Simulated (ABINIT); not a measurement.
# GeS (Pnma): G0W0 with and without spin-orbit coupling, part 2 of 2

Wanted: the effect of spin-orbit coupling on the quasiparticle gap of GeS (Pnma).

ABINIT 10.8.3; PBE and many-body steps on it, plane waves. Known limits of the many-body steps: not at the basis limit; screening head approximate; no spin-orbit coupling in some runs; coarse k mesh.

So far. Step 4 (Scalar-relativistic): The gap on the mesh goes from 1.13 eV to 1.58 eV, a correction of +0.45 eV. Step 5 (Empty states on the mesh, 1×2×2 mesh, 298 bands): On this mesh the gap is 1.125 eV.

**7. With spin-orbit coupling**

This step: G0W0 on PBE with spin-orbit coupling, plane waves, norm-conserving pseudopotentials.

File run.abi:

```
acell 3*1.0 Angstrom
rprim 
  10.481000000000 0.000000000000 0.000000000000
  0.000000000000 3.646000000000 0.000000000000
  0.000000000000 0.000000000000 4.299000000000
ntypat 2
znucl 32 16
natom 8
typat 1 1 1 1 2 2 2 2
xred 
  0.122100000000 0.250000000000 0.127700000000
  0.377900000000 0.750000000000 0.627700000000
  0.622100000000 0.250000000000 0.372300000000
  0.877900000000 0.750000000000 0.872300000000
  0.849500000000 0.250000000000 0.502300000000
  0.650500000000 0.750000000000 0.002300000000
  0.349500000000 0.250000000000 0.997700000000
  0.150500000000 0.750000000000 0.497700000000
pp_dirpath "pseudos"
pseudos "Ge.upf, S.upf"
ecut 56
nspinor 2
ngkpt 1 2 2
nshiftk 1
shiftk 0 0 0
kptopt 1
chksymbreak 0
istwfk *1
occopt 1
irdwfk 1
optdriver 4
nband 272
gwcalctyp 0
ecutsigx 56
symsigma 0
nkptgw 1
kptgw 
  0.0000000000 0.0000000000 0.0000000000
bdgw 
  109 116
ecuteps 3.6
irdscr 1
ppmodel 1
indata_prefix "in"
outdata_prefix "out"
tmpdata_prefix "tmp"
gwmem 10
```

Run with:

```sh
> OMP_NUM_THREADS=1 mpirun -n 16 abinit run.abi > log
```

Numbers of over 12 decimals in the logs are rounded to 6 here.

Output:

```text
.Version 10.8.3 of ABINIT. v10.8.2 released Aug 2026.

 Symmetries : space group Pn m a (# 62); Bravais oP (primitive ortho.)
[... echo of the input left out ...]
== DATASET  1 ==================================================================
-   mpi_nproc: 16, omp_nthreads: 1 (-1 if OMP is not activated)

--- !DatasetInfo
iteration_state: {dtset: 1, }
dimensions: {natom: 8, nkpt: 4, mband: 272, nsppol: 1, nspinor: 2, nspden: 1, mpw: 22228, }
cutoff_energies: {ecut:  56.0, pawecutdg:  -1.0, }
electrons: {nelect:   1.12000000E+02, charge:   0.00000000E+00, occopt:   1.00000000E+00, tsmear:   1.00000000E-02, }

 SIGMA: Calculation of the GW corrections

 Based on a program developped by R.W. Godby, V. Olevano, G. Onida, and L. Reining.
 Incorporated in ABINIT by V. Olevano, G.-M. Rignanese, and M. Torrent.
.Using double precision arithmetic ; gwpc =  8

[... cell and pseudopotentials left out ...]
--------------------------------------------------------------------------------

 ==== K-mesh for the wavefunctions ====
 Number of points in the irreducible wedge :     4
[... list of points left out ...]
 Together with  8 symmetry operations and time-reversal symmetry
 yields     4 points in the full Brillouin Zone.

 ==== Q-mesh for screening function ====
 Number of points in the irreducible wedge :     4
[... list of points left out ...]
 Together with  8 symmetry operations and time-reversal symmetry
 yields     4 points in the full Brillouin Zone.

 vcoul_init : cutoff-mode = AUXILIARY_FUNCTION
 q-points for optical limit:   1
     1)      0.000010    0.000020    0.000030
 setmesh: FFT mesh size selected  =   144x   50x   60
          total number of points  =       432000

 Number of electrons calculated from density =  112.0000; Expected =  112.0000
[...]
number of symmetry operations                       8
 number of k-points in BZ                            4
 number of q-points in BZ                            4
 number of frequencies for dSigma/dE                 9
 frequency step for dSigma/dE [eV]                0.25
 number of omega for Sigma on real axis              0
 max omega for Sigma on real axis  [eV]           0.00
 zcut for avoiding poles [eV]                     0.10

 EPSILON^-1 parameters (SCR file):
 dimension of the eps^-1 matrix on file            363
 dimension of the eps^-1 matrix used               363
 number of plane-waves for wavefunctions         22179
 number of bands                                   272
 number of q-points in IBZ                           4
 number of frequencies                               2
 number of real frequencies                          1
 number of imag frequencies                          1

 matrix elements of self-energy operator (all in [eV])

 Perturbative Calculation

--- !SelfEnergy_ee
iteration_state: {dtset: 1, }
kpoint     : [   0.000,    0.000,    0.000, ]
spin       : 1
KS_gap     :    1.125
QP_gap     :    1.573
Delta_QP_KS:    0.448
data: !SigmaeeData |
     Band     E0 <VxcDFT>   SigX SigC(E0)      Z dSigC/dE  Sig(E)    E-E0       E
      109   4.588 -12.826 -15.425   2.568   0.776  -0.289 -12.850  -0.024   4.564
      110   4.588 -12.826 -15.425   2.568   0.776  -0.289 -12.850  -0.024   4.564
      111   5.429 -13.495 -15.636   2.274   0.777  -0.287 -13.392   0.104   5.533
[...]
115   8.008 -11.101  -6.681  -3.758   0.794  -0.259 -10.575   0.525   8.534
      116   8.008 -11.101  -6.681  -3.758   0.794  -0.259 -10.575   0.525   8.534

== END DATASET(S) ==============================================================
================================================================================

 -outvars: echo values of variables after computation  --------
           etotal      0.0000000000E+00
            nband         272
             nkpt           4
          spgroup          62
 [... the other variables as echoed above ...]

 Calculation completed.
```

It took 23 s on 16 MPI ranks of Arm Neoverse V2, shared host; peak memory 5.8 GiB; 6 min of CPU time.

This step gave:

```yaml
g0w0_gap_on_the_points_computed: 1.573 eV
starting_gap_on_the_mesh: 1.125 eV
k_of_the_valence_top: 0, 0, 0
k_of_the_conduction_bottom: 0, 0, 0
z_at_the_valence_top: 0.777
z_at_the_conduction_bottom: 0.799
least_direct_g0w0_gap_on_the_computed_points: 1.573 eV
```

Against G0W0 in ABINIT (1×2×2 mesh, 136 bands, screening to 98 eV, Godby-Needs plasmon pole), the gap moves by −0.005 eV.

**8. The runs together**

Times are wall times on 16 MPI ranks of Arm Neoverse V2, shared host, good to a factor of about two. A run's time includes the screening step that it read.

```csv
run,mesh,bands,screening cutoff (eV),DFT gap (eV),gap on the mesh (eV),direct (eV),ε∞ used,time
scalar-relativistic,1×2×2,136,98,1.131,1.578,1.578,15.12,19 s
with spin-orbit coupling,1×2×2,272,98,1.125,1.573,1.573,15.16,2.4 min
```

**9. Outcome**

```json
{
  "scalar-relativistic": "1.578 eV",
  "with spin-orbit coupling": "1.573 eV",
  "known limits": "not at the basis limit; screening head approximate; no spin-orbit coupling in some runs; coarse k mesh"
}
```

With spin-orbit coupling: −0.005 eV against scalar-relativistic, −0.005 eV of it in the start. Against experiment, by with spin-orbit coupling: the direct gap of 1.57 eV lies −0.21 eV from the measured 1.78 eV (exciton, 5 K, 2021); the direct gap of 1.57 eV lies −0.21 eV from the measured 1.778 eV (exciton, 0 K, encapsulated, 2023). An exciton line or allowed optical edge lies below the quasiparticle gap by the binding energy; a forbidden edge can push the onset above it. These are gaps on the mesh, at modest bands and cutoff. The calculation has static nuclei and no excitons; a measured gap holds zero-point and thermal motion, which mostly lowers it. Bands and cutoff are finite, so the gap is not at the basis limit. The miss can reach some tenths of an eV and take either sign; the mesh is an error of its own. In the G0W0 runs levels were corrected at 1 k point alone, so a gap called «on the mesh» is the least over those, and an edge elsewhere would be missed. The 1×2×2 mesh is coarse for this cell, which bears on the long-range parts of exchange and screening. The long-wavelength limit of the screening leaves out the non-local commutator, which shifts ε∞.

[Paths, hosts, dates, memory and timing lines, banners, echoed tables and standing remarks are left out of the program output.]

[Logs are printed without paths, hosts, clocks, repeated set-up lines and the standing remarks that a program may print on its own settings, such as how far it seeks lower states.]

[Runs of the session that timed out or met a known fault of the program may be left out.]

[Hosts, paths, dates, database ids (printed as entryN), source tags and the programs' standing remarks are cut or masked in the printed files.]

[G0W0 gaps are taken among the corrected bands and points alone; a level outside them can change the order at an edge.]

[Where the unnamed code stands beside ABINIT at settings called matched, ABINIT's density can come from a denser mesh and the files from another edition; pairs whose starting gaps differed by over 0.03 eV were left out, so agreement reads better than it is.]
